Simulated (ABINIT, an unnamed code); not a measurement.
# Quasiparticle gap of BaZnBO3F (P-6) in ABINIT, part 3 of 3

How does a plane-wave GW calculation on BaZnBO3F (P-6) run from the first input to the gap?

ABINIT 10.8.3; LDA and many-body steps on it, plane waves. Known limits of the many-body steps: not at the basis limit; d shell near the gap, gap tends to lie low; no spin-orbit coupling; coarse k mesh.

So far. Step 4 (Empty states on the mesh, 3×3×2 mesh, 81 bands): On this mesh the gap is 3.590 eV. Step 5 (Screening, 3×3×2 mesh, 75 bands, screening to 98 eV): Local fields lower ε∞ by 8 %. On a Γ-centred mesh this coarse the value itself is usually too large, while a short band sum pulls it down.

## 6. Self-energy, 3×3×2 mesh, 75 bands, screening to 98 eV

The self-energy is evaluated for the states that the input lists, and the levels follow from it, in one-shot runs by the linearised quasiparticle equation.

This step: G0W0 on LDA, plane waves, norm-conserving pseudopotentials.

The input, run.abi:

```
acell 3*1.0 Angstrom
rprim 
  5.065789999979 0.000000000005 0.000000000000
  -2.532894999994 4.387102830216 0.000000000000
  0.000000000000 0.000000000000 4.279990000000
ntypat 5
znucl 56 30 5 8 9
natom 7
typat 1 2 3 4 4 4 5
xred 
  0.000000000000 0.000000000000 0.000000000000
  0.333333333333 0.666666666667 0.500000000000
  0.666666666667 0.333333333333 0.500000000000
  0.386200000000 0.313000000000 0.500000000000
  0.926800000000 0.613800000000 0.500000000000
  0.687000000000 0.073200000000 0.500000000000
  0.333333333333 0.666666666667 0.000000000000
pp_dirpath "pseudos"
pseudos "Ba.upf, Zn.upf, B.upf, O.upf, F.upf"
ecut 36
ngkpt 3 3 2
nshiftk 1
shiftk 0 0 0
kptopt 1
chksymbreak 0
istwfk *1
occopt 1
irdwfk 1
optdriver 4
nband 75
gwcalctyp 0
ecutsigx 36
symsigma 1
nkptgw 2
kptgw 
  0.3333333333 0.3333333333 0.0000000000
  0.0000000000 0.0000000000 0.0000000000
bdgw 
  28 31
  28 31
ecuteps 3.6
irdscr 1
ppmodel 1
indata_prefix "in"
outdata_prefix "out"
tmpdata_prefix "tmp"
```

On the command line:

```bash
$ OMP_NUM_THREADS=1 mpirun -n 4 abinit run.abi > log
```

Numbers of over 12 decimals in the logs are rounded to 6 here.

The log of the run:

```text
.Version 10.8.3 of ABINIT. v10.8.2 released Aug 2026.

 Symmetries : space group P-6 (#174); Bravais hP (primitive hexag.)
[... echo of the input left out ...]
== DATASET  1 ==================================================================
-   mpi_nproc: 4, omp_nthreads: 1 (-1 if OMP is not activated)

--- !DatasetInfo
iteration_state: {dtset: 1, }
dimensions: {natom: 7, nkpt: 6, mband: 75, nsppol: 1, nspinor: 1, nspden: 1, mpw: 6682, }
cutoff_energies: {ecut:  36.0, pawecutdg:  -1.0, }
electrons: {nelect:   5.80000000E+01, charge:   0.00000000E+00, occopt:   1.00000000E+00, tsmear:   1.00000000E-02, }

 SIGMA: Calculation of the GW corrections

 Based on a program developped by R.W. Godby, V. Olevano, G. Onida, and L. Reining.
 Incorporated in ABINIT by V. Olevano, G.-M. Rignanese, and M. Torrent.
.Using double precision arithmetic ; gwpc =  8

[... cell and pseudopotentials left out ...]
--------------------------------------------------------------------------------

 ==== K-mesh for the wavefunctions ====
 Number of points in the irreducible wedge :     6
[... list of points left out ...]
 Together with  6 symmetry operations and time-reversal symmetry
 yields    18 points in the full Brillouin Zone.

 ==== Q-mesh for screening function ====
 Number of points in the irreducible wedge :     6
[... list of points left out ...]
 Together with  6 symmetry operations and time-reversal symmetry
 yields    18 points in the full Brillouin Zone.

 vcoul_init : cutoff-mode = AUXILIARY_FUNCTION
 q-points for optical limit:   1
     1)      0.000010    0.000020    0.000030
 setmesh: FFT mesh size selected  =    45x   45x   45
          total number of points  =        91125

 Number of electrons calculated from density =   58.0000; Expected =   58.0000
 average of density, n =  0.090357
 r_s =    1.3824
 omega_plasma =   28.9960 [eV]

 === KS Band Gaps ===
  >>>> For spin  1
   Minimum direct gap =   4.1880 [eV], located at k-point      :   0.0000  0.0000  0.0000
   Fundamental gap    =   3.5898 [eV], Top of valence bands at :   0.3333  0.3333  0.0000
                                       Bottom of conduction at :   0.0000  0.0000  0.0000
 SIGMA fundamental parameters:
 PLASMON POLE MODEL  1
 number of plane-waves for SigmaX                 6591
 number of plane-waves for SigmaC and W            205
 number of plane-waves for wavefunctions          6591
 number of bands                                    75
 number of independent spin polarizations            1
 number of spinorial components                      1
 number of k-points in IBZ                           6
 number of q-points in IBZ                           6
 number of symmetry operations                       6
 number of k-points in BZ                           18
 number of q-points in BZ                           18
 number of frequencies for dSigma/dE                 9
 frequency step for dSigma/dE [eV]                0.25
 number of omega for Sigma on real axis              0
 max omega for Sigma on real axis  [eV]           0.00
 zcut for avoiding poles [eV]                     0.10

 EPSILON^-1 parameters (SCR file):
 dimension of the eps^-1 matrix on file            205
 dimension of the eps^-1 matrix used               205
 number of plane-waves for wavefunctions          6591
 number of bands                                    75
 number of q-points in IBZ                           6
 number of frequencies                               2
 number of real frequencies                          1
 number of imag frequencies                          1

 matrix elements of self-energy operator (all in [eV])

 Perturbative Calculation

--- !SelfEnergy_ee
iteration_state: {dtset: 1, }
kpoint     : [   0.333,    0.333,    0.000, ]
spin       : 1
KS_gap     :    4.922
QP_gap     :    7.147
Delta_QP_KS:    2.226
data: !SigmaeeData |
     Band     E0 <VxcDFT>   SigX SigC(E0)      Z dSigC/dE  Sig(E)    E-E0       E
       28   2.445 -20.036 -25.537   4.610   0.801  -0.248 -20.750  -0.714   1.731
       29   3.150 -21.208 -26.908   4.862   0.800  -0.250 -21.878  -0.670   2.480
       30   8.072  -9.004  -4.268  -2.954   0.873  -0.145  -7.449   1.556   9.627
       31   9.334 -15.305  -9.763  -2.737   0.846  -0.182 -12.932   2.373  11.707

--- !SelfEnergy_ee
iteration_state: {dtset: 1, }
kpoint     : [   0.000,    0.000,    0.000, ]
spin       : 1
KS_gap     :    4.188
QP_gap     :    6.565
Delta_QP_KS:    2.377
data: !SigmaeeData |
     Band     E0 <VxcDFT>   SigX SigC(E0)      Z dSigC/dE  Sig(E)    E-E0       E
       28   2.552 -21.988 -27.907   4.905   0.803  -0.246 -22.802  -0.814   1.738
       29   2.552 -21.988 -27.907   4.905   0.803  -0.246 -22.802  -0.814   1.738
       30   6.740 -10.839  -6.266  -2.767   0.866  -0.155  -9.275   1.563   8.303
       31   9.153 -12.244  -6.864  -2.955   0.859  -0.164 -10.160   2.084  11.236

== END DATASET(S) ==============================================================
================================================================================

 -outvars: echo values of variables after computation  --------
           etotal      0.0000000000E+00
            nband          75
             nkpt           6
          spgroup         174
 [... the other variables as echoed above ...]

 Calculation completed.
```

This step gave:

| Item | Value |
| --- | --- |
| G0W0 gap on the points computed | 5.823 eV |
| starting gap on the mesh | 3.590 eV |
| k of the valence top | 0.3333, 0.3333, 0 |
| k of the conduction bottom | 0, 0, 0 |
| Z at the valence top | 0.8 |
| Z at the conduction bottom | 0.866 |
| least direct G0W0 gap on the computed points | 6.565 eV |

The gap on the mesh goes from 3.59 eV to 5.82 eV, a correction of +2.23 eV.

Limits: finite bands, cutoff and mesh; d shell near the gap, gap tends to lie low; no spin-orbit coupling; coarse k mesh. v1 is the top filled band, c1 the lowest empty one. The levels before and after the correction (eV, zero at the valence-band top of each column):

```csv
,conduction bottom,valence top
Kohn-Sham,3.59,0.00
G0W0,5.82,0.00
```

```csv
,level,energy (eV)
Kohn-Sham,(0.333 0.333 0) v2,-0.705
Kohn-Sham,(0.333 0.333 0) v1,0.000
Kohn-Sham,(0.333 0.333 0) c1,4.922
Kohn-Sham,(0.333 0.333 0) c2,6.184
Kohn-Sham,Γ v2-v1,-0.598
Kohn-Sham,Γ c1,3.590
Kohn-Sham,Γ c2,6.003
G0W0,(0.333 0.333 0) v2,-0.749
G0W0,(0.333 0.333 0) v1,0.000
G0W0,(0.333 0.333 0) c1,7.147
G0W0,(0.333 0.333 0) c2,9.227
G0W0,Γ v2-v1,-0.742
G0W0,Γ c1,5.823
G0W0,Γ c2,8.756
```

## 8. Summary of results

```
LDA gap              : 3.59 eV, indirect
G0W0 gap on the mesh : 5.82 eV
GW settings          : 3×3×2 mesh, 75 bands, screening to 98 eV, Godby-Needs plasmon pole
known limits         : not at the basis limit; d shell near the gap, gap tends to lie low; no spin-orbit coupling; coarse k mesh
```

**Reading.** G0W0 moves the gap on the mesh from 3.59 eV to 5.82 eV (+2.23 eV), with Z of 0.80 and 0.87 at the edges. Local fields lower the RPA ε∞ on this mesh from 3.16 to 2.90; a Γ-centred mesh this coarse tends to raise both, most where the direct gap is narrow, while a short band sum lowers them. Only 2 of the mesh's irreducible points were corrected, so a valley elsewhere could overtake. The dearest step here is «ground state». Bands and cutoff are finite, so the gap is not at the basis limit. The miss can reach some tenths of an eV and take either sign; the mesh is an error of its own. In the G0W0 run levels were corrected at 2 k points alone, so a gap called «on the mesh» is the least over those, and an edge elsewhere would be missed. The 3×3×2 mesh is coarse for this cell, which bears on the long-range parts of exchange and screening. A d shell, filled or nearly so, lies near the gap. One-shot GW converges very slowly in bands there, not always from below, and on a semilocal start the gap tends to come out low; starts rich in exact exchange can overshoot instead. The many-body steps are scalar-relativistic: spin-orbit coupling is not in them.

[Paths, hosts, dates, memory and timing lines, banners, echoed tables and standing remarks are left out of the program output.]

[Logs are printed without paths, hosts, clocks, repeated set-up lines and the standing remarks that a program may print on its own settings, such as how far it seeks lower states.]

[Runs of the session that timed out or met a known fault of the program may be left out.]

[Hosts, paths, dates, database ids (printed as entryN), source tags and the programs' standing remarks are cut or masked in the printed files.]

[G0W0 gaps are taken among the corrected bands and points alone; a level outside them can change the order at an edge.]

[Where the unnamed code stands beside ABINIT at settings called matched, ABINIT's density can come from a denser mesh and the files from another edition; pairs whose starting gaps differed by over 0.03 eV were left out, so agreement reads better than it is.]
